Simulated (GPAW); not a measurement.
# Cost against accuracy in the optics of TiO2 (model structure), part 2 of 2

How far do the settings move the optical read-outs of TiO2 (model structure)? The structure is a model built here, which may or may not match a known phase. The cell given below was relaxed beforehand with the unnamed code.

GPAW 26.7.0; DFT, revPBE, plane-wave PAW (GPAW data sets), scalar-relativistic, RPA, optical limit.

So far. Step 4 (Broadening, 0.02 eV): The static polarisability hardly moves (1.925 to 1.926 Å). Step 5 (Tetrahedron sum): The static polarisability goes from 1.92 to 1.90 Å and the strongest peak goes from 7.00 to 6.92 eV.

**7. Local-field cutoff, 15 eV (continued)**

The Im polarisability per area has structure finer than the step of the table below, so its rows give means over 0.25 eV, whole bins alone (the curve runs from 0 to 9.22 eV). Peaks (eV: height): base run 8.026: 0.0642; local-field cutoff, 15 eV 7.966: 0.0567.

The runs together. The Im polarisability per area by photon energy; means over each step:

```csv
photon energy (eV),base run (Å),"local-field cutoff, 15 eV (Å)"
0.25,6.0e-5,6.7e-5
0.50,1.2e-4,1.3e-4
0.75,1.8e-4,2.0e-4
1.00,2.5e-4,2.7e-4
1.25,3.1e-4,3.5e-4
1.50,3.8e-4,4.3e-4
1.75,4.5e-4,5.1e-4
2.00,5.3e-4,6.1e-4
2.25,6.2e-4,7.2e-4
2.50,7.3e-4,8.6e-4
2.75,8.8e-4,0.00107
3.00,0.00114,0.00148
3.25,0.00150,0.00229
3.50,0.00222,0.00370
3.75,0.00290,0.00465
4.00,0.00286,0.00438
4.25,0.00373,0.00626
4.50,0.00517,0.00917
4.75,0.00629,0.0108
5.00,0.00688,0.0109
5.25,0.00736,0.0112
5.50,0.0108,0.0157
5.75,0.0120,0.0146
6.00,0.0106,0.0123
6.25,0.0120,0.0141
6.50,0.0134,0.0166
6.75,0.0148,0.0186
7.00,0.0129,0.0152
7.25,0.0112,0.0124
7.50,0.0171,0.0180
7.75,0.0384,0.0379
8.00,0.0615,0.0542
8.25,0.0517,0.0445
8.50,0.0459,0.0453
8.75,0.0464,0.0476
9.00,0.0499,0.0603
```

**8. Fewer bands**

How many empty bands does the window need?

The input, df.py:

```python
from gpaw.response.df import DielectricFunction

df = DielectricFunction('full.gpw', frequencies={'type': 'nonlinear', 'domega0': 0.03, 'omega2': 8},
                        ecut=50,
                        eta=0.15,
                        nbands=17,
                        truncation='2D',
                        txt='df.txt')
for direction in ['x']:
    df.get_polarizability(xc='RPA', direction=direction, filename=f'df_{direction}.csv')
```

Run with:

```bash
> OMP_NUM_THREADS=1 python df.py
```

Numbers of over 12 decimals in the logs are rounded to 6 here.

Log:

```text
Using integrator: PointIntegrator
NonLinearFrequencyDescriptor(from 0.000 to 63.696 eV, 495 points)
Nonperiodic BCs:  [False False  True]
Using integrator: PointIntegrator
NonLinearFrequencyDescriptor(from 0.000 to 63.696 eV, 495 points)
Nonperiodic BCs:  [False False  True]

Calculating chi0 body with:
    Ground state adapter containing:
    Number of spins: 1
    Number of kpoints: 576
    Number of irreducible kpoints: 157
    Number of completely occupied states: 12
    Number of partially occupied states: 12

    Linear response parametrization:
    q_c: [0.0, 0.0, 0.0]
[...]
Calculating chi0 optical extensions with:
    Ground state adapter containing:
    Number of spins: 1
    Number of kpoints: 576
    Number of irreducible kpoints: 157
    Number of completely occupied states: 12
    Number of partially occupied states: 12

    Linear response parametrization:
    Number of frequency points: 495
    Planewave cutoff: 50.0
    Number of bands: 17
    Number of planewaves: 123
    Broadening (eta): 0.15
Integrating chi0 head and wings.

Symmetries of q_c:
    Direct symmetries (Uq -> q): 2
    Indirect symmetries (TUq -> q): 2
In total 4 allowed symmetries.

157 groups of equivalent kpoints. 72.743056% reduction.

Integral kind: spectral function wings
```

This step gave:

```
static polarisability along x : 1.789 Å
```

The runs together. Absorbance of the free sheet against photon energy; read off at these points:

```
photon energy (eV)  base run (%)  fewer bands (%)
             0.250        9.4e-4           9.3e-4
             0.500       0.00383          0.00381
             0.750       0.00896          0.00890
             1.000        0.0169           0.0168
             1.250        0.0284           0.0283
             1.500        0.0454           0.0452
             1.750        0.0706           0.0704
             2.000         0.110            0.110
             2.250         0.179            0.179
             2.500         0.324            0.324
             2.750         0.777            0.778
             3.000          2.12             2.13
             3.250          3.41             3.42
             3.500          4.00             4.02
             3.750          4.67             4.69
             4.000          4.79             4.80
             4.250          7.48             7.49
             4.380          8.46             8.47
             4.500          8.02             8.04
             4.750          6.76             6.78
             5.000          6.96             6.98
             5.250          6.66             6.67
             5.500          7.51             7.50
             5.750          7.55             7.56
             6.000          10.9             10.9
             6.250          11.1                -
             6.500          11.8                -
             6.750          12.8                -
             7.000          13.8                -
             7.250          11.4                -
             7.500          9.29                -
             7.750          10.2                -
             7.788          10.4                -
             8.000          7.84                -
             8.250          5.44                -
             8.500          5.22                -
             8.750          4.61                -
             9.000          3.96                -
```

The static polarisability goes from 1.92 to 1.79 Å.

**9. The ladder**

Missteps, static runs and runs along another axis are left out of this table.

The series side by side:

```
no.                                    run  static polarisability along x (Å)
  1               dielectric function, RPA                              1.925
  2  broadening, 0.02 eV (k not converged)                              1.926
  3                        tetrahedron sum                              1.897
  4                            fewer bands                              1.789
```

**10. Outcome**

```yaml
static_polarisability_along_x: 1.92 Å
strongest_absorbance_peak: 7.00 eV
peak_absorbance: 13.8 %
```

What this shows: The static polarisability, missteps apart, moves most in “fewer bands” (-7 %) and “tetrahedron sum” (-1 %). It changes by under 1 % in “broadening, 0.02 eV”. In the base run the highest peak of the absorbance is 13.8 % of normally incident light, at 7.00 eV (E ∥ x, up to 9 eV). Across the runs of step 9 the static polarisability along x runs from 1.79 Å (fewer bands) to 1.93 Å (broadening, 0.02 eV (k not converged)). Excitons and phonon-assisted transitions are missing; revPBE gaps are as a rule too small, which pulls the onset down and the polarisability up. The sum runs over mesh points, so small or evenly spaced maxima can still be ripples of the mesh. The curves end at 9 eV, about where the summed bands run out. GPAW gives the polarisability directly, with the Coulomb interaction cut off across the sheet. In this version of GPAW the matrix elements of the optical limit are incomplete, which can lower ε − 1 by up to a tenth where first-row anions or d states rule, and shift it by more in d metals. Besides steps told in other documents, this task had 2 runs with a known fault of program or setting; those not told in a step above aren't shown.

[Machine, clock and banner lines and Python warnings are left out of the logs.]

[Logs are printed without paths, hosts, clocks, repeated set-up lines and the standing remarks that a program may print on its own settings, such as how far it seeks lower states.]

[Hosts, paths, dates, database ids (printed as entryN), source tags and the programs' standing remarks are cut or masked in the printed files.]
